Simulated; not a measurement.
# Angle-resolved view of monolayer H-MoSe2, part 2 of 3

Aim: the bands that angle-resolved photoemission would see on monolayer H-MoSe2, and the vacuum level.

What experiments report for this system:
- Band energy, valence band maximum at K minus that at Gamma: 0.44 eV (micro-ARPES; exfoliated monolayer, graphene cap, graphite support; 110 K; Monolayer on graphite with graphene cap; analyzer energy resolution about 50 meV). “Determination of band offsets, hybridization, and exciton binding in 2D semiconductor heterostructures”, 2017, pmc:5298850.
- Spin–orbit splitting, valence band splitting at K: 180 meV (ARPES (earlier work); monolayer MoSe2; rounded literature value quoted for comparison). Quoted in “Electronic Structure, Surface Doping, and Optical Response in Epitaxial WSe2 Thin Films”, 2016, arxiv:1603.06308.
- Band energy, STS feature V4 (band 3 near Gamma), depth below VBM: 1.42 eV (STS dI/dV peak; MBE ~0.8 ML film on epitaxial bilayer graphene; 5 K; STS peak assigned to band 3 by comparison with ARPES, whose printed band 3 value (1.08 eV) does not match). “Observation of giant bandgap renormalization and excitonic effects in a monolayer transition metal dichalcogenide semiconductor”, 2014, arxiv:1404.2331.

DFT, PBE, plane-wave PAW, default files, scalar-relativistic (the session's first sound run).

So far, gap on the k-mesh (eV): step 2 (the crystal that the slab is cut from) 0.888.

## (4) Layer-resolved bands, DOS and potential

The main run: bands along the zone's path, the projected DOS and the planar potential.

Input file input.yaml:

```yaml
crystal:
  lattice:
    - [3.2880000002, 0.0, 0.0]
    - [-1.6440000001, 2.8474915278, 0.0]
    - [0.0, 0.0, 18.225]
  atoms:
    - { symbol: Se, position: [0.6666666667, 0.3333333333, 0.5918096258] }
    - { symbol: Mo, position: [0.3333333333, 0.6666666667, 0.5] }
    - { symbol: Se, position: [0.6666666667, 0.3333333333, 0.4081903742] }
kpoints:
  mp_grid: { grid: [12, 12, 1] }
scf:
  occupations: { method: fermi_dirac, width: 0.02 }
  n_extra_bands: 8
hamiltonian:
  xc: pbe
  pseudopotentials: { kind: paw }
output:
  forces: true
  write_potential: true
  volumetric_format: []
  efg: { contact_densities: true }
  dos:
    projected: true
    de: 0.05
    e_range: [-30, 12]
    method: { smearing: { sigma: 0.12, scheme: gaussian } }
  eigenstates:
    kpoints:
      - [0.33333333, 0.33333333, 0.0]
      - [0.31666667, 0.31666667, 0.0]
      - [0.3, 0.3, 0.0]
      - [0.28333333, 0.28333333, 0.0]
      - [0.26666667, 0.26666667, 0.0]
      - [0.25, 0.25, 0.0]
      # [... 40 more points ...]
      - [0.36666667, 0.26666667, 0.0]
      - [0.35, 0.3, 0.0]
    e_range: [-8.0, 6.0]
    unfold:
      supercell_matrix: [[1, 0, 0], [0, 1, 0], [0, 0, 1]]
      layers:
        axis: 3
        edges: [0.192044, 0.433642, 0.455761, 0.544239, 0.566358, 0.807956]
```

On the command line:

```console
$ dft run input.yaml --threads 2 --pin off --max-ram 4096MiB --backend cpu --events-out ev --progress --plain --runs-dir out
```

Run time: 14 s. Hardware: 2 threads of Arm Neoverse V2, shared host; peak memory 0.51 GiB; 28 s of CPU time.

Numbers from this step:

| Quantity | Value |
| --- | --- |
| free energy | -15896.2184 eV |
| Fermi energy | 1.636 eV |
| gap on the k-mesh | 1.537 eV |
| share of occupied states in no projected shell | 0.0093 of the occupied states in the window |
| ionisation potential, upper face | 5.285 eV |
| ionisation potential, lower face | 5.285 eV |

A(k,E), total over k along the path and E. Zero: valence-band maximum.

Values in eV⁻¹, 12 rows by 16 columns, each cell a mean:
```
0.49 0.57 0.79 0.89 0.89 0.67 0.91 0.72 0.77 0.93 1.02 1.38 1.53 1.57 0.80 0.50
1.54 1.63 1.26 0.93 1.30 2.71 2.98 3.02 2.05 1.39 1.10 0.77 0.83 1.06 1.67 1.54
0.97 1.16 1.53 1.86 1.73 0.72 0.30 0.42 1.21 1.55 1.65 1.53 1.31 1.17 1.02 0.96
0.38 0.23 0.27 0.35 0.25 0.19 0.18 0.18 0.21 0.24 0.22 0.20 0.20 0.20 0.24 0.38
0.88 0.74 0.42 0.35 0.53 0.79 0.85 0.83 0.63 0.31 0.25 0.35 0.51 0.73 0.84 0.88
0.22 0.46 1.22 1.75 1.70 1.76 2.00 1.93 1.72 1.87 1.81 1.68 1.53 0.84 0.31 0.21
0.86 0.96 1.07 1.10 1.65 2.17 2.58 2.38 1.89 1.76 1.41 1.12 1.04 1.44 1.17 0.86
1.36 1.59 1.25 1.32 1.70 1.29 0.61 0.89 1.63 0.91 0.80 1.01 1.04 1.06 1.62 1.42
1.73 1.45 1.72 1.64 0.62 0.18 0.13 0.15 0.32 1.33 1.55 1.05 0.99 1.03 1.18 1.67
1.61 1.60 1.33 0.97 0.79 0.35 0.19 0.24 0.59 0.92 1.13 1.10 1.01 1.01 1.24 1.59
0.50 0.40 0.23 0.14 0.25 0.67 0.80 0.76 0.44 0.17 0.30 0.85 0.97 0.99 0.81 0.52
0.08 0.08 0.06 0.05 0.05 0.07 0.08 0.08 0.06 0.05 0.06 0.11 0.17 0.14 0.09 0.08
```
Columns: k along the path (Å⁻¹) from 0 to 3.01; rows upwards: E (eV) from -6.93 to 4.13.

A(k,E), top over k along the path and E. Zero: valence-band maximum.

Values in eV⁻¹, 12 rows by 16 columns, each cell a mean:
```
0.07 0.09 0.16 0.21 0.23 0.19 0.28 0.21 0.21 0.24 0.25 0.31 0.33 0.33 0.13 0.07
0.26 0.24 0.19 0.17 0.32 0.76 0.88 0.87 0.54 0.30 0.20 0.12 0.09 0.12 0.26 0.26
0.09 0.13 0.22 0.35 0.40 0.19 0.08 0.11 0.30 0.34 0.28 0.16 0.09 0.08 0.08 0.09
0.03 0.03 0.05 0.07 0.06 0.04 0.04 0.04 0.05 0.05 0.04 0.03 0.03 0.03 0.03 0.03
0.09 0.09 0.07 0.07 0.11 0.15 0.15 0.15 0.12 0.06 0.05 0.08 0.12 0.13 0.10 0.09
0.04 0.08 0.27 0.41 0.41 0.37 0.34 0.36 0.41 0.40 0.35 0.36 0.36 0.20 0.06 0.04
0.23 0.29 0.31 0.26 0.31 0.37 0.45 0.41 0.32 0.38 0.37 0.31 0.29 0.42 0.34 0.23
0.45 0.47 0.33 0.31 0.36 0.23 0.09 0.15 0.32 0.21 0.17 0.21 0.22 0.26 0.49 0.47
0.49 0.40 0.46 0.41 0.13 0.03 0.02 0.03 0.06 0.32 0.42 0.25 0.22 0.23 0.29 0.47
0.47 0.45 0.34 0.21 0.16 0.07 0.04 0.05 0.12 0.19 0.28 0.34 0.32 0.31 0.36 0.47
0.14 0.11 0.06 0.03 0.05 0.14 0.16 0.16 0.09 0.04 0.07 0.24 0.30 0.30 0.24 0.14
0.02 0.02 0.02 0.01 0.01 0.01 0.02 0.02 0.01 0.01 0.01 0.03 0.05 0.04 0.03 0.02
```
Columns: k along the path (Å⁻¹) from 0 to 3.01; rows upwards: E (eV) from -6.93 to 4.13.

A(k,E), middle over k along the path and E. Zero: valence-band maximum.

Values in eV⁻¹, 12 rows by 16 columns, each cell a mean:
```
0.30 0.32 0.40 0.39 0.34 0.20 0.24 0.20 0.26 0.37 0.44 0.62 0.69 0.73 0.43 0.31
0.91 1.02 0.76 0.50 0.55 0.93 0.91 0.98 0.78 0.64 0.55 0.45 0.55 0.72 1.03 0.91
0.68 0.76 0.95 0.99 0.78 0.27 0.10 0.14 0.50 0.74 0.96 1.09 1.04 0.91 0.74 0.68
0.27 0.15 0.15 0.17 0.11 0.07 0.07 0.07 0.08 0.11 0.12 0.12 0.12 0.12 0.16 0.27
0.65 0.51 0.25 0.17 0.22 0.35 0.38 0.37 0.28 0.14 0.12 0.14 0.18 0.38 0.56 0.65
0.12 0.25 0.53 0.67 0.60 0.69 0.94 0.84 0.60 0.78 0.86 0.70 0.57 0.31 0.16 0.12
0.28 0.25 0.29 0.40 0.77 1.09 1.29 1.19 0.95 0.70 0.43 0.33 0.31 0.38 0.31 0.28
0.29 0.40 0.38 0.46 0.68 0.63 0.33 0.46 0.72 0.33 0.31 0.39 0.40 0.36 0.39 0.30
0.51 0.45 0.56 0.56 0.27 0.08 0.07 0.07 0.15 0.48 0.48 0.42 0.44 0.45 0.45 0.50
0.34 0.40 0.41 0.42 0.38 0.17 0.09 0.12 0.29 0.43 0.39 0.25 0.21 0.22 0.29 0.34
0.13 0.10 0.07 0.06 0.12 0.33 0.40 0.38 0.21 0.08 0.11 0.21 0.20 0.20 0.17 0.13
0.02 0.02 0.02 0.02 0.02 0.03 0.04 0.04 0.03 0.02 0.02 0.03 0.04 0.03 0.02 0.02
```
Columns: k along the path (Å⁻¹) from 0 to 3.01; rows upwards: E (eV) from -6.93 to 4.13.

Peaks of A(k,E) at the labelled points: for each region the eleven nearest the zero at most, each over 6 % of that point's highest, and the highest may be left out; weight and spread sum the levels within three half widths or 0.3 eV, so near peaks share levels. Peaks of the spectral function, the first 40 of 73 rows:

| point | weight on | E (eV) | A (1/eV) | weight near the peak | rms spread of levels (eV) |
| --- | --- | --- | --- | --- | --- |
| K | total | -5.07 | 1.91 | 2 | 0.257 |
| K | total | -4.57 | 2.072 | 3 | 0.437 |
| K | total | -4.01 | 2.073 | 2 | 0.278 |
| K | total | -3.39 | 2.169 | 2 | 0.209 |
| K | total | -3.01 | 2.098 | 2 | 0.209 |
| K | total | -2.17 | 1.785 | 1 | 0 |
| K | total | 0.01 | 1.672 | 1 | 0 |
| K | total | 1.55 | 1.726 | 1 | 0 |
| K | total | 2.55 | 1.869 | 2 | 0.283 |
| K | total | 3.11 | 1.851 | 2 | 0.283 |
| K | top | -5.07 | 0.506 | 0.587 | 0.255 |
| K | top | -4.57 | 0.661 | 0.884 | 0.422 |
| K | top | -4.01 | 0.613 | 0.63 | 0.277 |
| K | top | -3.39 | 0.568 | 0.634 | 0.201 |
| K | top | -2.99 | 0.766 | 0.634 | 0.201 |
| K | top | -2.17 | 0.471 | 0.258 | 0 |
| K | top | 0.01 | 0.157 | 0.089 | 0 |
| K | top | 1.55 | 0.096 | 0.044 | 0 |
| K | top | 2.55 | 0.398 | 0.343 | 0.265 |
| K | top | 3.11 | 0.229 | 0.343 | 0.265 |
| K | middle | -5.07 | 0.507 | 0.407 | 0.237 |
| K | middle | -4.57 | 0.332 | 0.642 | 0.478 |
| K | middle | -4.01 | 0.501 | 0.36 | 0.264 |
| K | middle | -3.41 | 0.813 | 0.748 | 0.321 |
| K | middle | -2.17 | 0.59 | 0.339 | 0 |
| K | middle | 0.01 | 1.272 | 0.774 | 0 |
| K | middle | 1.55 | 1.302 | 0.772 | 0 |
| K | middle | 2.55 | 0.96 | 1.174 | 0.278 |
| K | middle | 3.11 | 1.234 | 1.174 | 0.278 |
| Γ | total | -5.47 | 1.619 | 1 | 0 |
| Γ | total | -2.07 | 4.279 | 3 | 0.087 |
| Γ | total | -1.11 | 3.523 | 2 | 0 |
| Γ | total | -0.35 | 1.892 | 1 | 0 |
| Γ | total | 3.05 | 4.861 | 4 | 0.115 |
| Γ | top | -5.47 | 0.334 | 0.207 | 0 |
| Γ | top | -1.95 | 0.739 | 0.524 | 0.09 |
| Γ | top | -1.11 | 0.558 | 0.309 | 0 |
| Γ | top | -0.35 | 0.338 | 0.179 | 0 |
| Γ | top | 3.09 | 1.474 | 1.204 | 0.115 |
| Γ | middle | -5.47 | 0.808 | 0.5 | 0 |

The DOS has structure finer than the step of the table below, so its rows give means over 1 eV, whole bins alone (the curve runs from -16.0 to 6.09 eV). Peaks (eV: height): total -12.4: 4.65, -3.7: 5.36, 1.9: 4.64, 2.3: 5.88; Se 4p -4.8: 2.72, -3.7: 3.31, -3.1: 2.74, -1.4: 2.67; Mo 4d -0.7: 1.97, 1.9: 3.20, 2.3: 3.67, 4.0: 1.73; Se 4s -12.4: 3.98; Mo 5s -13.9: 0.197, -13.6: 0.212, -3.7: 0.225, 5.8: 0.385.

* holds the states left over by the projection beside any projected weight of its own. DOS against E, zero at the valence-band maximum; means over each step; values in states/eV/cell:

| E (eV) | total | Se 4p | Mo 4d | Se 4s | Mo 5s | Mo 5p* |
| --- | --- | --- | --- | --- | --- | --- |
| -15 | 2.5e-4 | 0 | 0 | 1.5e-4 | 9.1e-5 | 0 |
| -14 | 0.456 | 0.0123 | 0.00467 | 0.301 | 0.136 | 0.00177 |
| -13 | 1.94 | 0.0642 | 0.117 | 1.62 | 0.116 | 0.0161 |
| -12 | 1.60 | 0.0228 | 0.188 | 1.37 | 0.0141 | 0.00776 |
| -11 | 0 | 0 | 0 | 0 | 0 | 0 |
| -10 | 0 | 0 | 0 | 0 | 0 | 0 |
| -9 | 0 | 0 | 0 | 0 | 0 | 0 |
| -8 | 0 | 0 | 0 | 0 | 0 | 0 |
| -7 | 0 | 0 | 0 | 0 | 0 | 0 |
| -6 | 0.212 | 0.147 | 0.0388 | 0.00495 | 0.0175 | 0.00307 |
| -5 | 2.58 | 1.66 | 0.735 | 0.0533 | 0.0938 | 0.0368 |
| -4 | 2.19 | 1.39 | 0.569 | 0.122 | 0.0754 | 0.0378 |
| -3 | 2.49 | 1.50 | 0.882 | 0.0481 | 0.0239 | 0.0320 |
| -2 | 2.84 | 1.74 | 0.986 | 0.0597 | 0.00990 | 0.0432 |
| -1 | 2.82 | 1.54 | 1.17 | 0.0300 | 0.0191 | 0.0585 |
| 0 | 0.871 | 0.261 | 0.583 | 0.00451 | 0.00759 | 0.0150 |
| 1 | 0.0337 | 0.0103 | 0.0215 | 2.7e-4 | 8.1e-4 | 8.6e-4 |
| 2 | 3.74 | 1.13 | 2.41 | 0.0557 | 0.0494 | 0.0962 |
| 3 | 2.36 | 1.02 | 1.16 | 0.0638 | 0.00799 | 0.105 |
| 4 | 1.85 | 0.884 | 0.837 | 0.0656 | 2.9e-4 | 0.0676 |
| 5 | 0.534 | 0.0170 | 0.0162 | 0.0109 | 0.0357 | 0.454 |

This run's widths, added to any smearing of the DOS itself: Gaussian 0.1 eV, Lorentzian 0.2 eV. The intensity by binding energy, zero at the valence-band maximum; values in % of the maximum within 13 eV:

| binding energy (eV) | 60 eV | 600 eV | 1486.7 eV | 5414.7 eV |
| --- | --- | --- | --- | --- |
| -1 | 2.01 | 2.03 | 1.32 | 0.492 |
| 0 | 24.6 | 23.0 | 13.6 | 4.06 |
| 1 | 69.7 | 75.0 | 51.4 | 20.1 |
| 2 | 77.6 | 85.3 | 60.1 | 25.0 |
| 3 | 82.4 | 91.0 | 64.1 | 26.5 |
| 4 | 46.1 | 52.5 | 38.9 | 18.2 |
| 5 | 67.7 | 76.5 | 55.3 | 24.0 |
| 6 | 4.13 | 4.79 | 3.58 | 1.67 |
| 7 | 1.16 | 1.29 | 0.966 | 0.485 |
| 8 | 0.722 | 0.788 | 0.612 | 0.359 |
| 9 | 0.623 | 0.665 | 0.553 | 0.393 |
| 10 | 0.765 | 0.795 | 0.719 | 0.609 |
| 11 | 1.63 | 1.65 | 1.60 | 1.53 |
| 12 | 27.0 | 26.8 | 26.5 | 26.2 |
| 13 | 46.9 | 48.0 | 49.9 | 51.4 |
| 14 | 11.3 | 11.7 | 12.5 | 13.3 |
| 15 | 0.925 | 0.950 | 0.962 | 0.959 |
| 16 | - | - | - | - |

Maxima picked by a test of local sharpness, so broad peaks and shoulders can be missing; peaks within 0.45 eV of a curve's cut are left out. Valence peaks, by row:

| photon energy (eV) | binding energy (eV) | height (% of the maximum within 13 eV) | main shell | its share (%) |
| --- | --- | --- | --- | --- |
| 60 | 12.38 | 99.88 | Se 4s | 79.02 |
| 60 | 4.783 | 80.42 | Mo 4d | 63.42 |
| 60 | 3.733 | 87.06 | Mo 4d | 58.56 |
| 60 | 2.983 | 82.91 | Mo 4d | 67.34 |
| 60 | 1.683 | 88 | Mo 4d | 67.65 |
| 60 | 0.6325 | 100 | Mo 4d | 84.46 |
| 600 | 12.38 | 100 | Se 4s | 81.44 |
| 600 | 4.833 | 90.79 | Se 4p | 49.89 |
| 600 | 3.733 | 98.89 | Se 4p | 49.14 |
| 600 | 2.983 | 91.23 | Mo 4d | 51.98 |
| 600 | 1.683 | 96.52 | Mo 4d | 52.38 |
| 600 | 0.6825 | 97.35 | Mo 4d | 73.02 |
| 1487 | 12.38 | 100 | Se 4s | 89.71 |
| 1487 | 4.833 | 65.45 | Se 4p | 62.11 |
| 1487 | 3.733 | 73.6 | Se 4p | 59.26 |
| 1487 | 3.033 | 64.67 | Se 4p | 60.48 |
| 1487 | 1.683 | 67.67 | Se 4p | 58.25 |
| 1487 | 0.6825 | 60.35 | Mo 4d | 60.59 |
| 5415 | 12.38 | 100 | Se 4s | 97.22 |
| 5415 | 4.833 | 28.14 | Se 4p | 74.28 |
| 5415 | 3.733 | 35.23 | Se 4p | 63.65 |
| 5415 | 3.033 | 26.99 | Se 4p | 74.5 |
| 5415 | 1.733 | 28.02 | Se 4p | 72.94 |
| 5415 | 0.9325 | 20.86 | Se 4p | 71.08 |

From the valence-band maximum. The planar mean, electrostatic potential by z:

| z (Å) | planar mean, electrostatic potential (eV) |
| --- | --- |
| 0.0 | 5.29 |
| 0.5 | 5.29 |
| 1.0 | 5.29 |
| 1.5 | 5.29 |
| 2.0 | 5.29 |
| 2.5 | 5.29 |
| 3.0 | 5.29 |
| 3.5 | 5.28 |
| 4.0 | 5.28 |
| 4.5 | 5.28 |
| 5.0 | 5.25 |
| 5.5 | 5.12 |
| 6.0 | 4.54 |
| 6.5 | 1.75 |
| 7.0 | -3.55 |
| 7.5 | -4.73 |
| 8.0 | -5.19 |
| 8.5 | -8.49 |
| 9.0 | -16.4 |
| 9.5 | -12.8 |
| 10.0 | -5.55 |
| 10.5 | -4.95 |
| 11.0 | -4.30 |
| 11.5 | -1.13 |
| 12.0 | 3.81 |
| 12.5 | 4.96 |
| 13.0 | 5.21 |
| 13.5 | 5.27 |
| 14.0 | 5.28 |
| 14.5 | 5.28 |
| 15.0 | 5.29 |
| 15.5 | 5.29 |
| 16.0 | 5.29 |
| 16.5 | 5.29 |
| 17.0 | 5.29 |
| 17.5 | 5.29 |
| 18.0 | 5.29 |

Shapes are the site's partial DOS without matrix elements, which overweights lines from ligand s bands. The intensity by emission energy less the core level's binding energy, zero at the valence-band maximum; read off at these points; values in % of the unpolarised maximum:

| emission energy less the core level's binding energy (eV) | Se K-beta valence | Se K-beta valence, E along x | Se K-beta valence, E along y | Se K-beta valence, E along z | Se L3-N1 | Mo L-beta2 |
| --- | --- | --- | --- | --- | --- | --- |
| -16.00 | 1.89 | 1.88 | 1.88 | 1.89 | 3.85 | 1.93 |
| -15.50 | 2.13 | 2.14 | 2.14 | 2.12 | 5.59 | 2.32 |
| -15.00 | 2.46 | 2.49 | 2.49 | 2.41 | 8.99 | 2.92 |
| -14.50 | 2.91 | 2.96 | 2.96 | 2.81 | 16.5 | 3.89 |
| -14.00 | 3.50 | 3.60 | 3.60 | 3.29 | 30.6 | 5.53 |
| -13.50 | 4.16 | 4.32 | 4.32 | 3.82 | 52.8 | 8.27 |
| -13.00 | 4.72 | 4.92 | 4.92 | 4.32 | 83.7 | 12.0 |
| -12.50 | 4.97 | 5.13 | 5.13 | 4.64 | 99.5 | 14.5 |
| -12.00 | 4.93 | 5.03 | 5.03 | 4.73 | 67.8 | 13.0 |
| -11.50 | 4.89 | 4.95 | 4.95 | 4.78 | 30.3 | 9.31 |
| -11.00 | 5.07 | 5.11 | 5.11 | 5.00 | 14.6 | 6.80 |
| -10.50 | 5.50 | 5.53 | 5.53 | 5.44 | 8.43 | 5.65 |
| -10.00 | 6.18 | 6.22 | 6.22 | 6.10 | 5.51 | 5.28 |
| -9.50 | 7.13 | 7.20 | 7.20 | 7.01 | 3.92 | 5.40 |
| -9.00 | 8.43 | 8.54 | 8.54 | 8.22 | 2.95 | 5.88 |
| -8.50 | 10.2 | 10.4 | 10.4 | 9.84 | 2.34 | 6.73 |
| -8.00 | 12.7 | 13.0 | 13.0 | 12.1 | 1.94 | 8.05 |
| -7.50 | 16.3 | 16.9 | 16.9 | 15.2 | 1.69 | 10.1 |
| -7.00 | 21.7 | 22.7 | 22.7 | 19.8 | 1.56 | 13.3 |
| -6.50 | 30.1 | 31.8 | 31.8 | 26.8 | 1.60 | 18.7 |
| -6.00 | 42.6 | 45.2 | 45.2 | 37.5 | 1.97 | 27.9 |
| -5.50 | 58.7 | 61.9 | 61.9 | 52.2 | 2.84 | 41.9 |
| -5.00 | 74.1 | 76.6 | 76.6 | 69.1 | 3.79 | 56.5 |
| -4.50 | 84.9 | 84.5 | 84.5 | 85.8 | 4.53 | 65.7 |
| -4.00 | 92.4 | 88.1 | 88.1 | 101 | 6.19 | 73.1 |
| -3.50 | 97.6 | 91.7 | 91.7 | 110 | 6.53 | 82.0 |
| -3.00 | 99.8 | 94.2 | 94.2 | 111 | 4.73 | 89.9 |
| -2.81 | 100.0 | 94.3 | 94.3 | 111 | 4.19 | 92.2 |
| -2.71 | 100.0 | 94.2 | 94.2 | 112 | 3.98 | 93.3 |
| -2.50 | 99.9 | 93.6 | 93.6 | 112 | 3.73 | 95.1 |
| -2.00 | 98.4 | 90.6 | 90.6 | 114 | 3.80 | 98.5 |
| -1.50 | 92.8 | 84.4 | 84.4 | 110 | 3.33 | 100.0 |
| -1.00 | 80.7 | 73.5 | 73.5 | 95.1 | 2.45 | 98.8 |
| -0.50 | 64.1 | 58.9 | 58.9 | 74.5 | 1.75 | 89.2 |
| 0.00 | 47.0 | 43.5 | 43.5 | 53.9 | 1.08 | 66.3 |
| 0.50 | 33.2 | 30.9 | 30.9 | 37.8 | 0.688 | 42.5 |
| 1.00 | 23.8 | 22.2 | 22.2 | 27.0 | 0.507 | 27.1 |

Window up to 6.1 eV. Shell moments, by row:

| element | shell | occupied states an atom | centre of occupied part (eV) | rms width of occupied part (eV) | centre up to the window's top (eV) | rms width up to the window's top (eV) |
| --- | --- | --- | --- | --- | --- | --- |
| Se | 4s | 1.808 | -11.88 | 2.764 | -11.04 | 4.404 |
| Se | 4p | 4.172 | -3.027 | 1.834 | -1.415 | 3.107 |
| Mo | 5s | 0.5133 | -8.869 | 4.864 | -4.3 | 7.652 |
| Mo | 5p* | 0.252 | -3.643 | 3.415 | 3.836 | 3.494 |
| Mo | 4d | 5.27 | -2.966 | 2.827 | -0.3901 | 3.528 |

Recipe: projected DOS times atomic cross section and asymmetry factor (linear light, 54.7° from the polarisation), occupied states only, Fermi edge at 20 K, a Lorentzian width of 0.2 eV growing by 0 eV per eV of binding energy, and a resolution of 0.1 eV. Each atom is damped by exp[−depth/(λ cos θ)], θ = 60° from the normal, λ from the universal curve. Curves are cut 10 eV under the photon energy, above any shell that the free atom's threshold puts out of reach, or at the lower edge of the window: 16 eV at 60 eV, 16 eV at 600 eV, 16 eV at 1486.7 eV and 16 eV at 5414.7 eV. A star in tables and legends marks shells that hold the states left over by the projection (0.9 % of the filled ones), a stand-in for orbitals that the files don't project on. Matrix elements of the solid and inelastic losses aren't modelled, nor non-dipole terms, which matter above 3 keV.

Share of each shell in the spectrum's area (%), by photon energy:

| shell | 60 eV | 600 eV | 1486.7 eV | 5414.7 eV |
| --- | --- | --- | --- | --- |
| Se 4s | 19.8 | 19.1 | 27.6 | 51.6 |
| Se 4p | 22.3 | 34.6 | 40.7 | 36.1 |
| Mo 5s | 0.5 | 0.5 | 0.8 | 1.6 |
| Mo 4d | 57.3 | 45.7 | 30.8 | 10.5 |

Regions along c: top from 10.3 to 14.7 Å, middle from 8.3 to 9.9 Å.

States with weight above 0.08 nearest the zero at K of the zone, within the window kept, -5.7 to 4.2 eV (levels that the program groups as degenerate share a row):

| E (eV) | weight, total | weight, top | weight, middle |
| --- | --- | --- | --- |
| -5.08 | 1.00 | 0.26 | 0.28 |
| -4.57 | 1.00 | 0.33 | 0.12 |
| -4.01 | 1.00 | 0.30 | 0.23 |
| -3.41 | 1.00 | 0.23 | 0.46 |
| -2.99 | 1.00 | 0.40 | 0.06 |
| -2.17 | 1.00 | 0.26 | 0.34 |
| 0.00 | 1.00 | 0.09 | 0.77 |
| 1.54 | 1.00 | 0.04 | 0.77 |
| 2.55 | 1.00 | 0.23 | 0.48 |
| 3.12 | 1.00 | 0.11 | 0.69 |

States with weight above 0.08 nearest the zero at Γ of the zone, within the window kept, -5.7 to 4.2 eV (levels that the program groups as degenerate share a row):

| E (eV) | weight, total | weight, top | weight, middle |
| --- | --- | --- | --- |
| -5.46 | 1.00 | 0.21 | 0.50 |
| -2.11 | 2.00 | 0.20 | 1.36 |
| -1.92 | 1.00 | 0.32 | 0.15 |
| -1.11 | 2.00 | 0.31 | 1.00 |
| -0.34 | 1.00 | 0.18 | 0.45 |
| 2.91 | 2.00 | 0.56 | 0.62 |
| 3.14 | 2.00 | 0.64 | 0.59 |

States with weight above 0.08 nearest the zero at M of the zone, within the window kept, -5.7 to 4.2 eV (levels that the program groups as degenerate share a row):

| E (eV) | weight, total | weight, top | weight, middle |
| --- | --- | --- | --- |
| -4.83 | 1.00 | 0.35 | 0.14 |
| -3.85 | 1.00 | 0.21 | 0.49 |
| -2.75 | 1.00 | 0.20 | 0.40 |
| -1.95 | 1.00 | 0.30 | 0.26 |
| -0.73 | 1.00 | 0.15 | 0.55 |
| -0.62 | 1.00 | 0.34 | 0.17 |
| 1.95 | 1.00 | 0.04 | 0.89 |
| 2.35 | 1.00 | 0.08 | 0.73 |
| 3.56 | 1.00 | 0.19 | 0.45 |
| 4.06 | 1.00 | 0.26 | 0.43 |

The largest force component on a free atom is 0.112 eV/Å. The relaxation held a dispersion term that this run leaves out, so the two needn't agree; the term doesn't enter the levels.

(Continued in part 3 of 3.)

[Logs are printed without paths, hosts, clocks, repeated set-up lines and the standing remarks that a program may print on its own settings, such as how far it seeks lower states.]

[Hosts, paths, dates, database ids (printed as entryN), source tags and the programs' standing remarks are cut or masked in the printed files.]

[Maps of the electrostatic potential energy from the program leave out the sawtooth potential of an applied field or a dipole correction, so their vacuum need not be flat; work functions include it.]
